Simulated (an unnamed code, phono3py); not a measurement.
# Scattering channels in CeO2 (Fm-3m), one at a time, part 3 of 6

Aim: with force constants in hand, see how mesh, solver, isotopes and boundaries change the conductivity of CeO2.

What experiment has found for this phase:
- thermal conductivity 10.8 W/m/K near room temperature (given in “Predicting the lattice thermal conductivity of solids by solving the Boltzmann transport equation: AFLOW - AAPL an automated, accurate and efficient framework”, 2017, arXiv:1611.05481)

The unnamed code and phono3py 4.10.0; DFT r2SCAN, scalar-relativistic, plane waves, PAW (the session's first sound run).

So far, κ at 300 K (W/m/K): step 3 (relaxation-time solution) 12.0; step 8 (q-mesh of the transport sums 11×11×11) 11.4; step 9 (q-mesh of the transport sums 13×13×13) 11.6; step 10 (q-mesh of the transport sums 23×23×23) 12.2; step 12 (boundary mean free path 0.3 micrometre) 11.1.

### Step 13. Boundary scattering, third order supercell 3×3×3, supercell 6×6×6 (run 2)

Level of this step: DFT r2SCAN, scalar-relativistic, plane waves, PAW; phono3py on the unnamed code's force constants (phono3py).

A boundary term v/L is added to each rate, a simple model of grains or a thin sample.

File phono3py.yaml:

```yaml
phono3py:
  version: "4.10.0"
  frequency_unit_conversion_factor: 15.633302
  symmetry_tolerance: 1.00000e-05

physical_unit:
  atomic_mass: "AMU"
  length: "angstrom"

space_group:
  type: "Fm-3m"
  number: 225
  Hall_symbol: "-F 4 2 3"

primitive_matrix:
- [  1.000000000000000,  0.000000000000000,  0.000000000000000 ]
- [  0.000000000000000,  1.000000000000000,  0.000000000000000 ]
- [  0.000000000000000,  0.000000000000000,  1.000000000000000 ]

supercell_matrix:
- [   3,   0,   0 ]
- [   0,   3,   0 ]
- [   0,   0,   3 ]

# [primitive_cell block left out]
unit_cell:
  lattice:
  - [     0.000000000000000,     2.718707743700000,     2.718707743700000 ] # a
  - [     2.718707743700000,     0.000000000000000,     2.718707743700000 ] # b
  - [     2.718707743700000,     2.718707743700000,     0.000000000000000 ] # c
  points:
  - symbol: Ce # 1
    coordinates: [  0.000000000000000,  0.000000000000000,  0.000000000000000 ]
    mass: 140.116000
    reduced_to: 1
  - symbol: O # 2
    coordinates: [  0.250000000000000,  0.250000000000000,  0.250000000000000 ]
    mass: 15.999000
    reduced_to: 2
  - symbol: O # 3
    coordinates: [  0.750000000000000,  0.750000000000000,  0.750000000000000 ]
    mass: 15.999000
    reduced_to: 3

# [supercell block left out]
phonon_supercell_matrix:
- [   6,   0,   0 ]
- [   0,   6,   0 ]
- [   0,   0,   6 ]

# [phonon_primitive_cell block left out]
# [phonon_supercell block left out]
nac:
  born_effective_charge:
  - # 1 (Ce)
    - [  5.727580120160703,  0.000000000000000,  0.000000000000000 ]
    - [  0.000000000000000,  5.727580120160703,  0.000000000000000 ]
    - [  0.000000000000000,  0.000000000000000,  5.727580120160703 ]
  - # 2 (O)
    - [ -2.863790060080352,  0.000000000000000,  0.000000000000000 ]
    - [  0.000000000000000, -2.863790060080352,  0.000000000000000 ]
    - [  0.000000000000000,  0.000000000000000, -2.863790060080352 ]
  - # 3 (O)
    - [ -2.863790060080352,  0.000000000000000,  0.000000000000000 ]
    - [  0.000000000000000, -2.863790060080352,  0.000000000000000 ]
    - [  0.000000000000000,  0.000000000000000, -2.863790060080352 ]
  dielectric_constant:
    - [  6.927728555990936,  0.000000000000000,  0.000000000000000 ]
    - [  0.000000000000000,  6.927728555990935,  0.000000000000000 ]
    - [  0.000000000000000,  0.000000000000000,  6.927728555990935 ]
  unit_conversion_factor: 14.399645
```

The run is started by

```console
phono3py phono3py.yaml --mesh 19 19 19 --br --isotope --boundary-mfp 1 --ts 100 150 200 300 400 500 600 800
```

The program printed:

```text
[banner, memory and clock lines left out]
Rust backend (phonors) using rayon (8 threads).
Running in phono3py.load mode.
Spglib version 2.8.0
----------------------------- General settings -----------------------------
Run mode: conductivity-RTA
HDF5 data compression filter: gzip
Crystal structure was read from "phono3py.yaml".
Supercell (dim): [3 3 3]
Phonon supercell (dim-fc2): [6 6 6]
Primitive matrix:
  [1. 0. 0.]
  [0. 1. 0.]
  [0. 0. 1.]
Spacegroup: Fm-3m (225)
Use -v option to watch primitive cell, unit cell, and supercell structures.
[...]
----------- Thermal conductivity (W/m-k) with tetrahedron method -----------
#  T(K)        xx         yy         zz         yz         xz         xy
  100.0      34.508     34.508     34.508      0.000     -0.000     -0.000
  150.0      22.974     22.974     22.974      0.000     -0.000     -0.000
  200.0      17.320     17.320     17.320      0.000     -0.000     -0.000
[...]
600.0       5.893      5.893      5.893      0.000     -0.000     -0.000
  800.0       4.433      4.433      4.433      0.000     -0.000     -0.000

Thermal conductivity related properties were written into
"kappa-m191919.hdf5".
Summary of calculation was written in "phono3py.yaml".
```

Wall time 85 s (8 threads of Arm Neoverse V1, shared host); peak memory 0.17 GiB.

Numbers from this step:

- κ at 300 K: 11.65 W/m/K
- κ xx, yy, zz at 300 K: 11.65, 11.65, 11.65 W/m/K

κ at 300 K goes from 12.0 in the base run to 11.7 W/(m K).

### Step 14. Direct solution of the linearised equation, third order supercell 3×3×3, supercell 6×6×6

Solving the linearised equation directly keeps the heat that normal processes pass on between modes; it is dearer, so the mesh may be smaller.

phono3py.yaml is that of step 13.

The run is started by

```console
phono3py phono3py.yaml --mesh 15 15 15 --lbte --isotope --ts 100 300 600
```

The program printed:

```text
[banner, memory and clock lines left out]
Rust backend (phonors) using rayon (8 threads).
Running in phono3py.load mode.
Spglib version 2.8.0
----------------------------- General settings -----------------------------
Run mode: conductivity-LBTE
HDF5 data compression filter: gzip
Crystal structure was read from "phono3py.yaml".
Supercell (dim): [3 3 3]
Phonon supercell (dim-fc2): [6 6 6]
Primitive matrix:
  [1. 0. 0.]
  [0. 1. 0.]
  [0. 0. 1.]
Spacegroup: Fm-3m (225)
Use -v option to watch primitive cell, unit cell, and supercell structures.
NAC parameters were read from "phono3py.yaml".
fc3 was read from "fc3.hdf5".
fc2 was read from "fc2.hdf5".
----------------------------- Force constants ------------------------------
Max drift of fc3: 0.00050000 (xxz) 0.00050000 (xxz) 0.00050000 (xzx)
Max drift of fc2: 0.00220000 (zz) 0.00220000 (zz)
--------------------------- Calculation settings ---------------------------
Non-analytical term correction (NAC): True
NAC unit conversion factor:  14.39964
BZ integration: Tetrahedron-method
Temperatures: 100.0  300.0  600.0
Cutoff frequency: 0.01
Mesh sampling: [ 15 15 15 ]
Generating grid system ... [ 15 15 15 ]
fc3-r2q-transformation over three atoms: True
========================== Warning ==========================
 Phonon frequency of band index 1 at Gamma is calculated to be 0.082543.
 But this frequency is forced to be zero.
========================== Warning ==========================
 Phonon frequency of band index 2 at Gamma is calculated to be 0.082543.
 But this frequency is forced to be zero.
========================== Warning ==========================
 Phonon frequency of band index 3 at Gamma is calculated to be 0.082543.
 But this frequency is forced to be zero.
--------------------------- Phonon calculations ----------------------------
  PRB 50, 13035(R) (1994), PRB 55, 10355 (1997)
  G-cutoff distance: 1.21, Number of G-points: 307, Lambda: 0.33
Running harmonic phonon calculations...
------------------- Lattice thermal conductivity (LBTE) -------------------
Running heat capacity calculations...
Running velocity calculations...
Running isotope scattering calculations with tetrahedron method...
======================= Grid point 0 (1/120) =======================
q-point: ( 0.00  0.00  0.00)
Boundary mean free path (millimeter): 1000.000
Mass variance parameters: 2.25e-05 3.36e-05 3.36e-05
Number of triplets: 120
Frequency     group velocity (x, y, z)     |gv|
   0.083   (   0.000    0.000    0.000)    0.000
   0.083   (   0.000    0.000    0.000)    0.000
   0.083   (   0.000    0.000    0.000)    0.000
   8.014   (   0.000    0.000    0.000)    0.000
   8.014   (   0.000    0.000    0.000)    0.000
   8.014   (   0.000    0.000    0.000)    0.000
  13.057   (   0.000    0.000    0.000)    0.000
  13.057   (   0.000    0.000    0.000)    0.000
  13.057   (   0.000    0.000    0.000)    0.000
======================= Grid point 1 (2/120) =======================
q-point: ( 0.07  0.00  0.00)
Boundary mean free path (millimeter): 1000.000
Mass variance parameters: 2.25e-05 3.36e-05 3.36e-05
Number of triplets: 344
Frequency     group velocity (x, y, z)     |gv|
   0.808   ( -21.282   21.282   21.282)   36.862
   0.808   ( -21.282   21.282   21.282)   36.862
   1.291   ( -34.485   34.485   34.485)   59.730
   8.056   (  -2.289    2.289    2.289)    3.965
   8.056   (  -2.289    2.289    2.289)    3.965
  13.006   (   2.705   -2.705   -2.705)    4.685
  13.006   (   2.705   -2.705   -2.705)    4.685
[...]
[117 grid points left out]
======================= Grid point 802 (120/120) =======================
q-point: (-0.27  0.47  0.20)
Boundary mean free path (millimeter): 1000.000
Mass variance parameters: 2.25e-05 3.36e-05 3.36e-05
Number of triplets: 904
Frequency     group velocity (x, y, z)     |gv|
[...]
5.518   (  -2.257   12.217    0.000)   12.424
   5.651   (  -0.919   28.323    0.000)   28.338
   5.763   (   5.225  -19.574   -0.000)   20.259
   6.172   ( -23.859  -19.530   -0.000)   30.833
  10.483   (   1.652   51.432    0.000)   51.458
  11.119   (  -3.378  -47.205   -0.000)   47.326
  14.029   (   3.243    3.589    0.000)    4.837
  16.921   (   3.370   -2.258   -0.000)    4.056
=================== End of collection of collisions ===================
- Collision matrix shape (1, 3, 120, 9, 3, 120, 9, 3)
- Averaging collision matrix elements by phonon degeneracy [0.068s]
- Making collision matrix symmetric (Rust) [0.005s]
Diagonalize by scipy.linalg.lapack.dsyev sum=1.0e+02 d=0.0e+00 [40.101s]
Pinv by ignoring 1014/3240 dims under abs(eig)<1.0e-08 (np.dot) [0.008s]
----------- Thermal conductivity (W/m-k) with tetrahedron method -----------
#  T(K)        xx         yy         zz         yz         xz         xy
  100.0      40.381     40.381     40.381      0.000     -0.000     -0.000
  (RTA)      40.508     40.508     40.508      0.000     -0.000     -0.000
Diagonalize by scipy.linalg.lapack.dsyev sum=2.5e+02 d=2.8e-14 [39.920s]
Pinv by ignoring 1014/3240 dims under abs(eig)<1.0e-08 (np.dot) [0.008s]
#  T(K)        xx         yy         zz         yz         xz         xy
  300.0      11.852     11.852     11.852      0.000     -0.000     -0.000
  (RTA)      11.723     11.723     11.723      0.000     -0.000     -0.000
Diagonalize by scipy.linalg.lapack.dsyev sum=5.0e+02 d=0.0e+00 [40.754s]
Pinv by ignoring 1014/3240 dims under abs(eig)<1.0e-08 (np.dot) [0.008s]
#  T(K)        xx         yy         zz         yz         xz         xy
  600.0       5.928      5.928      5.928      0.000     -0.000     -0.000
  (RTA)       5.840      5.840      5.840      0.000     -0.000     -0.000
Thermal conductivity related properties were written into
"kappa-m151515.hdf5".
Eigenvalues of collision matrix were written into "coleigs-m151515.hdf5"
Summary of calculation was written in "phono3py.yaml".
```

It took 2.5 min on 8 threads; peak memory 0.45 GiB.

Read from the output:

| Item | Value |
| --- | --- |
| κ at 300 K | 11.85 W/m/K |
| κ xx, yy, zz at 300 K | 11.85, 11.85, 11.85 W/m/K |

W/m/K. Kappa, by row:

```tsv
T (K)	xx	yy	zz	yz	xz	xy	RTA mean
100	40.38	40.38	40.38	0	0	0	40.51
300	11.85	11.85	11.85	0	0	0	11.72
600	5.928	5.928	5.928	0	0	0	5.84
```

On this mesh the direct solution gives 11.8 W/(m K) at 300 K; the base run used another mesh, so the two can't be set side by side.

### Step 15. Adding coherences, third order supercell 3×3×3, supercell 6×6×6

Close branches can carry heat by tunnelling between them, which the particle picture leaves out; this version of phono3py is known to put the term a few per cent high.

phono3py.yaml is that of step 14.

The run is started by

```console
phono3py phono3py.yaml --mesh 19 19 19 --br --isotope --tt smm19 --ts 100 150 200 300 400 500 600 800
```

The program printed:

```text
[banner, memory and clock lines left out]
Rust backend (phonors) using rayon (8 threads).
Running in phono3py.load mode.
Spglib version 2.8.0
----------------------------- General settings -----------------------------
Run mode: conductivity-RTA
HDF5 data compression filter: gzip
Crystal structure was read from "phono3py.yaml".
Supercell (dim): [3 3 3]
Phonon supercell (dim-fc2): [6 6 6]
Primitive matrix:
  [1. 0. 0.]
  [0. 1. 0.]
  [0. 0. 1.]
Spacegroup: Fm-3m (225)
Use -v option to watch primitive cell, unit cell, and supercell structures.
NAC parameters were read from "phono3py.yaml".
fc3 was read from "fc3.hdf5".
fc2 was read from "fc2.hdf5".
----------------------------- Force constants ------------------------------
Max drift of fc3: 0.00050000 (xxz) 0.00050000 (xxz) 0.00050000 (xzx)
Max drift of fc2: 0.00220000 (zz) 0.00220000 (zz)
--------------------------- Calculation settings ---------------------------
Non-analytical term correction (NAC): True
NAC unit conversion factor:  14.39964
BZ integration: Tetrahedron-method
Temperature:  100.0  150.0  200.0  300.0  400.0 ... 800.0
Cutoff frequency: 0.01
Mesh sampling: [ 19 19 19 ]
Generating grid system ... [ 19 19 19 ]
fc3-r2q-transformation over three atoms: True
Optional transport type: SMM19
========================== Warning ==========================
 Phonon frequency of band index 1 at Gamma is calculated to be 0.082543.
 But this frequency is forced to be zero.
========================== Warning ==========================
 Phonon frequency of band index 2 at Gamma is calculated to be 0.082543.
 But this frequency is forced to be zero.
========================== Warning ==========================
 Phonon frequency of band index 3 at Gamma is calculated to be 0.082543.
 But this frequency is forced to be zero.
--------------------------- Phonon calculations ----------------------------
  PRB 50, 13035(R) (1994), PRB 55, 10355 (1997)
  G-cutoff distance: 1.21, Number of G-points: 307, Lambda: 0.33
Running harmonic phonon calculations...
-------------------- Lattice thermal conductivity (RTA) --------------------
Running heat capacity calculations...
Running velocity calculations...
Running isotope scattering calculations with tetrahedron method...
======================= Grid point 0 (1/220) =======================
q-point: ( 0.00  0.00  0.00)
Boundary mean free path (millimeter): 1000.000
Mass variance parameters: 2.25e-05 3.36e-05 3.36e-05
Number of triplets: 220
Frequency     group velocity (x, y, z)     |gv|
   0.083   (   0.000    0.000    0.000)    0.000
   0.083   (   0.000    0.000    0.000)    0.000
   0.083   (   0.000    0.000    0.000)    0.000
   8.014   (   0.000    0.000    0.000)    0.000
   8.014   (   0.000    0.000    0.000)    0.000
   8.014   (   0.000    0.000    0.000)    0.000
  13.057   (   0.000    0.000    0.000)    0.000
  13.057   (   0.000    0.000    0.000)    0.000
  13.057   (   0.000    0.000    0.000)    0.000
======================= Grid point 1 (2/220) =======================
q-point: ( 0.05  0.00  0.00)
Boundary mean free path (millimeter): 1000.000
Mass variance parameters: 2.25e-05 3.36e-05 3.36e-05
Number of triplets: 670
Frequency     group velocity (x, y, z)     |gv|
   0.643   ( -21.481   21.481   21.481)   37.206
   0.643   ( -21.481   21.481   21.481)   37.206
   1.023   ( -34.704   34.704   34.704)   60.109
   8.040   (  -1.793    1.793    1.793)    3.105
   8.040   (  -1.793    1.793    1.793)    3.105
  13.025   (   2.157   -2.157   -2.157)    3.737
  13.025   (   2.157   -2.157   -2.157)    3.737
[...]
[217 grid points left out]
======================= Grid point 1647 (220/220) =======================
q-point: (-0.26  0.47  0.21)
Boundary mean free path (millimeter): 1000.000
Mass variance parameters: 2.25e-05 3.36e-05 3.36e-05
Number of triplets: 1810
Frequency     group velocity (x, y, z)     |gv|
[...]
5.525   (  -3.402   10.783    0.000)   11.307
   5.686   (  -0.606   28.562    0.000)   28.568
   5.756   (   7.949  -18.222   -0.000)   19.881
   6.089   ( -21.322  -19.908   -0.000)   29.171
  10.553   (   1.275   51.013    0.000)   51.029
  11.050   (  -2.712  -47.714   -0.000)   47.790
  14.040   (   2.527    2.796    0.000)    3.769
  16.926   (   2.686   -1.775   -0.000)    3.219
=================== End of collection of collisions ===================
----------- Thermal conductivity (W/m-k) with tetrahedron method -----------
#          T(K)        xx         yy         zz         yz         xz         xy
K_intra   100.0      41.799     41.799     41.799      0.000     -0.000     -0.000
K_intra   150.0      24.958     24.958     24.958      0.000     -0.000     -0.000
K_intra   200.0      18.222     18.222     18.222      0.000     -0.000     -0.000
K_intra   300.0      11.991     11.991     11.991      0.000     -0.000     -0.000
K_intra   400.0       8.968      8.968      8.968      0.000     -0.000     -0.000
K_intra   500.0       7.168      7.168      7.168      0.000     -0.000     -0.000
K_intra   600.0       5.971      5.971      5.971      0.000     -0.000     -0.000
K_intra   800.0       4.477      4.477      4.477      0.000     -0.000     -0.000

K_inter   100.0       0.458      0.458      0.458     -0.000      0.000      0.000
K_inter   150.0       0.392      0.392      0.392      0.000      0.000     -0.000
K_inter   200.0       0.428      0.428      0.428      0.000      0.000     -0.000
K_inter   300.0       0.489      0.489      0.489      0.000      0.000     -0.000
K_inter   400.0       0.522      0.522      0.522      0.000      0.000     -0.000
K_inter   500.0       0.542      0.542      0.542      0.000      0.000     -0.000
K_inter   600.0       0.555      0.555      0.555      0.000      0.000     -0.000
K_inter   800.0       0.571      0.571      0.571      0.000      0.000     -0.000

K_TOT     100.0      42.257     42.257     42.257      0.000     -0.000     -0.000
K_TOT     150.0      25.350     25.350     25.350      0.000     -0.000     -0.000
K_TOT     200.0      18.650     18.650     18.650      0.000     -0.000     -0.000
K_TOT     300.0      12.480     12.480     12.480      0.000     -0.000     -0.000
K_TOT     400.0       9.490      9.490      9.490      0.000     -0.000     -0.000
K_TOT     500.0       7.710      7.710      7.710      0.000     -0.000     -0.000
K_TOT     600.0       6.526      6.526      6.526      0.000     -0.000     -0.000
K_TOT     800.0       5.048      5.048      5.048      0.000     -0.000     -0.000

Thermal conductivity related properties were written into
"kappa-m191919.hdf5".
Summary of calculation was written in "phono3py.yaml".
```

It took 85 s on 8 threads; peak memory 0.17 GiB.

Read from the output:

- κ at 300 K: 12.48 W/m/K
- κ xx, yy, zz at 300 K: 12.48, 12.48, 12.48 W/m/K

W/m/K. Kappa, by row:

```tsv
T (K)	xx	yy	zz	yz	xz	xy	intra mean	inter mean
100	42.26	42.26	42.26	0	0	0	41.8	0.4576
150	25.35	25.35	25.35	0	0	0	24.96	0.3924
200	18.65	18.65	18.65	0	0	0	18.22	0.4283
300	12.48	12.48	12.48	0	0	0	11.99	0.489
400	9.49	9.49	9.49	0	0	0	8.968	0.5224
500	7.71	7.71	7.71	0	0	0	7.168	0.5423
600	6.526	6.526	6.526	0	0	0	5.971	0.5554
800	5.048	5.048	5.048	0	0	0	4.477	0.5711
```

κ at 300 K goes from 12.0 in the base run to 12.5 W/(m K).

(Continued in part 4 of 6.)

[Long decimals in the printed logs are rounded to 6 places.]

[Logs are printed without paths, hosts, clocks, repeated set-up lines and the standing remarks that a program may print on its own settings, such as how far it seeks lower states.]

[Hosts, paths, dates, database ids (printed as entryN), source tags and the programs' standing remarks are cut or masked in the printed files.]

[Where the starting crystal was built by hand or by swapping elements, it need not be the compound's stable phase.]

[A step with changed settings may run another functional than the one named; its input shows which.]

[Pressures of single members of a volume series are the stress at the run's cutoff; with an incomplete basis they can lie off −dE/dV of the same runs, and they are not shown converged.]
